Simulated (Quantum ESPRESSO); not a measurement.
# Optical response of CsI, part 2 of 3

Wanted: where CsI starts to absorb, how strongly, and its refractive index.

Quantum ESPRESSO 7.5; DFT, PBE, plane waves with norm-conserving potentials (PseudoDojo), scalar-relativistic, independent-particle optical response without local fields and without the non-local commutator.

So far. Step 2 (Ground state): There is a gap, 3.93 eV on this mesh (points off the mesh can give less), so no carriers' term is needed.

## Step 3: Ground state with the final occupations

Level of this step: DFT, PBE, plane waves with norm-conserving potentials (PseudoDojo), scalar-relativistic, ground state (Quantum ESPRESSO).

The ground state once more, with the occupations that the first run showed to fit.

scf.in reads:

```
&control
  calculation = 'scf'
  prefix = 'x'
  outdir = './tmp'
  pseudo_dir = './'
  verbosity = 'high'
/
&system
  ibrav = 0
  nat = 2
  ntyp = 2
  ecutwfc = 70
  occupations = 'fixed'
/
&electrons
  conv_thr = 1e-09
  electron_maxstep = 100
/
ATOMIC_SPECIES
  Cs 1.0 Cs.upf
  I 1.0 I.upf
CELL_PARAMETERS angstrom
  4.566700000000 0.000000000000 0.000000000000
  0.000000000000 4.566700000000 0.000000000000
  0.000000000000 0.000000000000 4.566700000000
ATOMIC_POSITIONS crystal
  Cs 0.000000000000 0.000000000000 0.000000000000
  I 0.500000000000 0.500000000000 0.500000000000
K_POINTS automatic
  5 5 5 0 0 0
```

Command:

```
$ mpirun -n 4 pw.x -nk 4 -in scf.in
```

The log of the run:

```text
[banner, memory and clock lines left out]

     using ibrav=0 with symmetry is DISCOURAGED, use correct ibrav instead

     G-vector sticks info

     bravais-lattice index     =            0
     lattice parameter (alat)  =       8.6298  a.u.
     unit-cell volume          =     642.6937 (a.u.)^3
     number of atoms/cell      =            2
     number of atomic types    =            2
     number of electrons       =        16.00
     number of Kohn-Sham states=            8
     kinetic-energy cutoff     =      70.0000  Ry
     charge density cutoff     =     280.0000  Ry
     scf convergence threshold =      1.0E-09
     mixing beta               =       0.7000
     number of iterations used =            8  plain     mixing
     Exchange-correlation= PBE
                           (   1   4   3   4   0   0   0)

     celldm(1)=   8.629812  celldm(2)=   0.000000  celldm(3)=   0.000000
     celldm(4)=   0.000000  celldm(5)=   0.000000  celldm(6)=   0.000000

     crystal axes: (cart. coord. in units of alat)
               a(1) = (   1.000000   0.000000   0.000000 )
               a(2) = (   0.000000   1.000000   0.000000 )
               a(3) = (   0.000000   0.000000   1.000000 )

     reciprocal axes: (cart. coord. in units 2 pi/alat)
               b(1) = (  1.000000  0.000000  0.000000 )
               b(2) = (  0.000000  1.000000  0.000000 )
               b(3) = (  0.000000  0.000000  1.000000 )

     ./Cs.upf
     Pseudo is Norm-conserving + core correction, Zval =  9.0
     Generated using ONCVPSP code by D. R. Hamann
     Using radial grid of 2414 points,  8 beta functions with:
                l(1) =   0
                l(2) =   0
                l(3) =   1
                l(4) =   1
                l(5) =   2
                l(6) =   2
                l(7) =   3
                l(8) =   3

     ./I.upf
     Pseudo is Norm-conserving + core correction, Zval =  7.0
     Generated using ONCVPSP code by D. R. Hamann
     Using radial grid of 1196 points,  6 beta functions with:
                l(1) =   0
                l(2) =   0
                l(3) =   1
                l(4) =   1
                l(5) =   2
                l(6) =   2

     atomic species   valence    mass     pseudopotential
     Cs                9.00     1.00000     Cs( 1.00)
     I                 7.00     1.00000     I ( 1.00)

     48 Sym. Ops., with inversion, found

                                    s                        frac. trans.

     [... symmetry matrices left out ...]
   Cartesian axes

     site n.     atom                  positions (alat units)
         1        Cs     tau(   1) = (   0.0000000   0.0000000   0.0000000  )
         2        I      tau(   2) = (   0.5000000   0.5000000   0.5000000  )

   Crystallographic axes

     site n.     atom                  positions (cryst. coord.)
         1        Cs     tau(   1) = (  0.0000000  0.0000000  0.0000000  )
         2        I      tau(   2) = (  0.5000000  0.5000000  0.5000000  )

     number of k points=    10
                       cart. coord. in units 2pi/alat
        k(    1) = (   0.0000000   0.0000000   0.0000000), wk =   0.0160000
        k(    2) = (   0.0000000   0.0000000   0.2000000), wk =   0.0960000
        k(    3) = (   0.0000000   0.0000000   0.4000000), wk =   0.0960000
        k(    4) = (   0.0000000   0.2000000   0.2000000), wk =   0.1920000
        k(    5) = (   0.0000000   0.2000000   0.4000000), wk =   0.3840000
        k(    6) = (   0.0000000   0.4000000   0.4000000), wk =   0.1920000
        k(    7) = (   0.2000000   0.2000000   0.2000000), wk =   0.1280000
        k(    8) = (   0.2000000   0.2000000   0.4000000), wk =   0.3840000
        k(    9) = (   0.2000000   0.4000000   0.4000000), wk =   0.3840000
        k(   10) = (   0.4000000   0.4000000   0.4000000), wk =   0.1280000

                       cryst. coord.
        k(    1) = (   0.0000000   0.0000000   0.0000000), wk =   0.0160000
        k(    2) = (   0.0000000   0.0000000   0.2000000), wk =   0.0960000
        k(    3) = (   0.0000000   0.0000000   0.4000000), wk =   0.0960000
        k(    4) = (   0.0000000   0.2000000   0.2000000), wk =   0.1920000
        k(    5) = (   0.0000000   0.2000000   0.4000000), wk =   0.3840000
        k(    6) = (   0.0000000   0.4000000   0.4000000), wk =   0.1920000
        k(    7) = (   0.2000000   0.2000000   0.2000000), wk =   0.1280000
        k(    8) = (   0.2000000   0.2000000   0.4000000), wk =   0.3840000
        k(    9) = (   0.2000000   0.4000000   0.4000000), wk =   0.3840000
        k(   10) = (   0.4000000   0.4000000   0.4000000), wk =   0.1280000

     Dense  grid:    50733 G-vectors     FFT dimensions: (  45,  45,  45)

     Initial potential from superposition of free atoms

     starting charge      15.9618, renormalised to      16.0000
     Starting wfcs are    9 randomized atomic wfcs

     Self-consistent Calculation

     iteration #  1     ecut=    70.00 Ry     beta= 0.70
     Davidson diagonalization with overlap

            59 MiB given to the printing process from OS
            32 MiB allocation reported by mallinfo(arena+hblkhd)
------------------
     ethr =  1.00E-02,  avg # of iterations =  1.1

     Threshold (ethr) on eigenvalues was too large:
     Diagonalizing with lowered threshold

     Davidson diagonalization with overlap

            64 MiB given to the printing process from OS
            34 MiB allocation reported by mallinfo(arena+hblkhd)
------------------
     ethr =  2.46E-04,  avg # of iterations =  2.2

     total energy              =     -72.84125666 Ry
     estimated scf accuracy    <       0.03310167 Ry

     iteration #  2     ecut=    70.00 Ry     beta= 0.70
     Davidson diagonalization with overlap

            76 MiB given to the printing process from OS
            47 MiB allocation reported by mallinfo(arena+hblkhd)
------------------
     ethr =  2.07E-04,  avg # of iterations =  2.5

     total energy              =     -72.85235378 Ry
     estimated scf accuracy    <       0.00592527 Ry

     iteration #  3     ecut=    70.00 Ry     beta= 0.70
     Davidson diagonalization with overlap

            78 MiB given to the printing process from OS
            49 MiB allocation reported by mallinfo(arena+hblkhd)
------------------
     ethr =  3.70E-05,  avg # of iterations =  2.0

     total energy              =     -72.85331838 Ry
     estimated scf accuracy    <       0.00020554 Ry

     iteration #  4     ecut=    70.00 Ry     beta= 0.70
     Davidson diagonalization with overlap

            79 MiB given to the printing process from OS
            50 MiB allocation reported by mallinfo(arena+hblkhd)
------------------
     ethr =  1.28E-06,  avg # of iterations =  4.9

     total energy              =     -72.85344407 Ry
     estimated scf accuracy    <       0.00008000 Ry

     iteration #  5     ecut=    70.00 Ry     beta= 0.70
     Davidson diagonalization with overlap

            81 MiB given to the printing process from OS
            52 MiB allocation reported by mallinfo(arena+hblkhd)
------------------
     ethr =  5.00E-07,  avg # of iterations =  3.2

     total energy              =     -72.85347220 Ry
     estimated scf accuracy    <       0.00000515 Ry

     iteration #  6     ecut=    70.00 Ry     beta= 0.70
     Davidson diagonalization with overlap

            82 MiB given to the printing process from OS
            53 MiB allocation reported by mallinfo(arena+hblkhd)
------------------
     ethr =  3.22E-08,  avg # of iterations =  4.7

     total energy              =     -72.85347489 Ry
     estimated scf accuracy    <          4.1E-09 Ry

     iteration #  7     ecut=    70.00 Ry     beta= 0.70
     Davidson diagonalization with overlap

            84 MiB given to the printing process from OS
            55 MiB allocation reported by mallinfo(arena+hblkhd)
------------------
     ethr =  2.57E-11,  avg # of iterations = 16.0

     total energy              =     -72.85347520 Ry
     estimated scf accuracy    <          7.7E-09 Ry

     iteration #  8     ecut=    70.00 Ry     beta= 0.70
     Davidson diagonalization with overlap

            85 MiB given to the printing process from OS
            57 MiB allocation reported by mallinfo(arena+hblkhd)
------------------
     ethr =  2.57E-11,  avg # of iterations =  3.1

     total energy              =     -72.85347520 Ry
     estimated scf accuracy    <       0.00000001 Ry

     iteration #  9     ecut=    70.00 Ry     beta= 0.70
     Davidson diagonalization with overlap

            87 MiB given to the printing process from OS
            58 MiB allocation reported by mallinfo(arena+hblkhd)
------------------
     ethr =  2.57E-11,  avg # of iterations =  3.0

     End of self-consistent calculation

          k = 0.0000 0.0000 0.0000 (  6403 PWs)   bands (ev):

   -17.2293  -7.5028  -3.9268  -3.9268  -3.9268   3.0660   3.0660   3.0660

     occupation numbers
     1.0000   1.0000   1.0000   1.0000   1.0000   1.0000   1.0000   1.0000

          k = 0.0000 0.0000 0.2000 (  6375 PWs)   bands (ev):

   -17.2208  -7.5062  -3.9809  -3.9052  -3.9052   2.4446   3.0156   3.0156

     occupation numbers
     1.0000   1.0000   1.0000   1.0000   1.0000   1.0000   1.0000   1.0000

          k = 0.0000 0.0000 0.4000 (  6383 PWs)   bands (ev):

   -17.2070  -7.5148  -4.0520  -3.8695  -3.8695   1.7069   2.9306   2.9306

     occupation numbers
     1.0000   1.0000   1.0000   1.0000   1.0000   1.0000   1.0000   1.0000

          k = 0.0000 0.2000 0.2000 (  6350 PWs)   bands (ev):

   -17.2126  -7.4881  -4.0566  -3.9275  -3.8862   2.3464   2.7231   3.0096

     occupation numbers
     1.0000   1.0000   1.0000   1.0000   1.0000   1.0000   1.0000   1.0000

          k = 0.0000 0.2000 0.4000 (  6358 PWs)   bands (ev):

   -17.1992  -7.4611  -4.1311  -4.0011  -3.8551   1.9107   2.6652   2.9956

     occupation numbers
     1.0000   1.0000   1.0000   1.0000   1.0000   1.0000   1.0000   1.0000

          k = 0.0000 0.4000 0.4000 (  6346 PWs)   bands (ev):

   -17.1867  -7.3689  -4.2572  -4.2064  -3.8316   2.2156   2.3481   3.1074

     occupation numbers
     1.0000   1.0000   1.0000   1.0000   1.0000   1.0000   1.0000   1.0000

     [... further k points left out ...]

     highest occupied level (ev):     3.1074

!    total energy              =     -72.85347520 Ry
     estimated scf accuracy    <          3.5E-10 Ry

     The total energy is the sum of the following terms:
     one-electron contribution =      -4.68867619 Ry
     hartree contribution      =       8.09235560 Ry
     xc contribution           =     -21.80723281 Ry
     ewald contribution        =     -54.44992180 Ry

     convergence has been achieved in   9 iterations

     XML data file, charge density, pseudopotentials, collected wavefunctions

                                        0.00s GPU  (     160 calls)
```

The job ended after 3.9 s (4 MPI ranks of Arm Neoverse V2, shared host; peak memory 0.09 GiB).

## Step 4: Bands on the whole mesh, 8×8×8

The response needs many more empty bands than the density does.

This step: DFT, PBE, plane waves with norm-conserving potentials (PseudoDojo), scalar-relativistic, bands at fixed density (Quantum ESPRESSO 7.5).

nscf.in, as its differences from scf.in of step 3:

```diff
@@ -1,3 +1,3 @@
 &control
-  calculation = 'scf'
+  calculation = 'nscf'
   prefix = 'x'
@@ -5,3 +5,2 @@
   pseudo_dir = './'
-  verbosity = 'high'
 /
@@ -13,2 +12,5 @@
   occupations = 'fixed'
+  nbnd = 44
+  nosym = .true.
+  noinv = .true.
 /
@@ -17,2 +19,3 @@
   electron_maxstep = 100
+  diago_full_acc = .true.
 /
@@ -29,2 +32,2 @@
 K_POINTS automatic
-  5 5 5 0 0 0
+  8 8 8 0 0 0
```

Command:

```
$ mpirun -n 4 pw.x -nk 4 -in nscf.in
```

The log of the run:

```text
[banner, memory and clock lines left out]

     Atomic positions and unit cell read from directory:

     G-vector sticks info

     bravais-lattice index     =            0
     lattice parameter (alat)  =       8.6298  a.u.
     unit-cell volume          =     642.6937 (a.u.)^3
     number of atoms/cell      =            2
     number of atomic types    =            2
     number of electrons       =        16.00
     number of Kohn-Sham states=           44
     kinetic-energy cutoff     =      70.0000  Ry
     charge density cutoff     =     280.0000  Ry
     Exchange-correlation= PBE
                           (   1   4   3   4   0   0   0)

     celldm(1)=   8.629812  celldm(2)=   0.000000  celldm(3)=   0.000000
     celldm(4)=   0.000000  celldm(5)=   0.000000  celldm(6)=   0.000000

     crystal axes: (cart. coord. in units of alat)
               a(1) = (   1.000000   0.000000   0.000000 )
               a(2) = (   0.000000   1.000000   0.000000 )
               a(3) = (   0.000000   0.000000   1.000000 )

     reciprocal axes: (cart. coord. in units 2 pi/alat)
               b(1) = (  1.000000  0.000000  0.000000 )
               b(2) = (  0.000000  1.000000  0.000000 )
               b(3) = (  0.000000  0.000000  1.000000 )

     ./Cs.upf
     Pseudo is Norm-conserving + core correction, Zval =  9.0
     Generated using ONCVPSP code by D. R. Hamann
     Using radial grid of 2414 points,  8 beta functions with:
                l(1) =   0
                l(2) =   0
                l(3) =   1
                l(4) =   1
                l(5) =   2
                l(6) =   2
                l(7) =   3
                l(8) =   3

     ./I.upf
     Pseudo is Norm-conserving + core correction, Zval =  7.0
     Generated using ONCVPSP code by D. R. Hamann
     Using radial grid of 1196 points,  6 beta functions with:
                l(1) =   0
                l(2) =   0
                l(3) =   1
                l(4) =   1
                l(5) =   2
                l(6) =   2

     atomic species   valence    mass     pseudopotential
     Cs                9.00     1.00000     Cs( 1.00)
     I                 7.00     1.00000     I ( 1.00)

     No symmetry found

   Cartesian axes

     site n.     atom                  positions (alat units)
         1        Cs     tau(   1) = (   0.0000000   0.0000000   0.0000000  )
         2        I      tau(   2) = (   0.5000000   0.5000000   0.5000000  )

     number of k points=   512

     Number of k-points >= 100: set verbosity='high' to print them.

     Dense  grid:    50733 G-vectors     FFT dimensions: (  45,  45,  45)

     The potential is recalculated from file :

     Starting wfcs are    9 randomized atomic wfcs +   35 random wfcs

     Band Structure Calculation
     Davidson diagonalization with overlap

     ethr =  6.25E-12,  avg # of iterations = 57.9

     End of band structure calculation

     Number of k-points >= 100: set verbosity='high' to print the bands.

     highest occupied, lowest unoccupied level (ev):     3.1517    7.0358

     XML data file, pseudopotentials, collected wavefunctions

                                        0.00s GPU  (    8138 calls)

[... left out ...]
ulation
     Davidson diagonalization with overlap

     ethr =  6.25E-12,  avg # of iterations = 57.9

     End of band structure calculation

     Number of k-points >= 100: set verbosity='high' to print the bands.

     highest occupied, lowest unoccupied level (ev):     3.1517    7.0358

     XML data file, pseudopotentials, collected wavefunctions

                                        0.00s GPU  (    8138 calls)
```

The job ended after 8.8 min (4 MPI ranks; peak memory 0.08 GiB; 35 min of CPU time).

(Part 2 of 3 ends here.)

[Machine, clock, banner and «Message from routine» lines are left out of the logs.]

[Logs are printed without paths, hosts, clocks, repeated set-up lines and the standing remarks that a program may print on its own settings, such as how far it seeks lower states.]

[Hosts, paths, dates, database ids (printed as entryN), source tags and the programs' standing remarks are cut or masked in the printed files.]
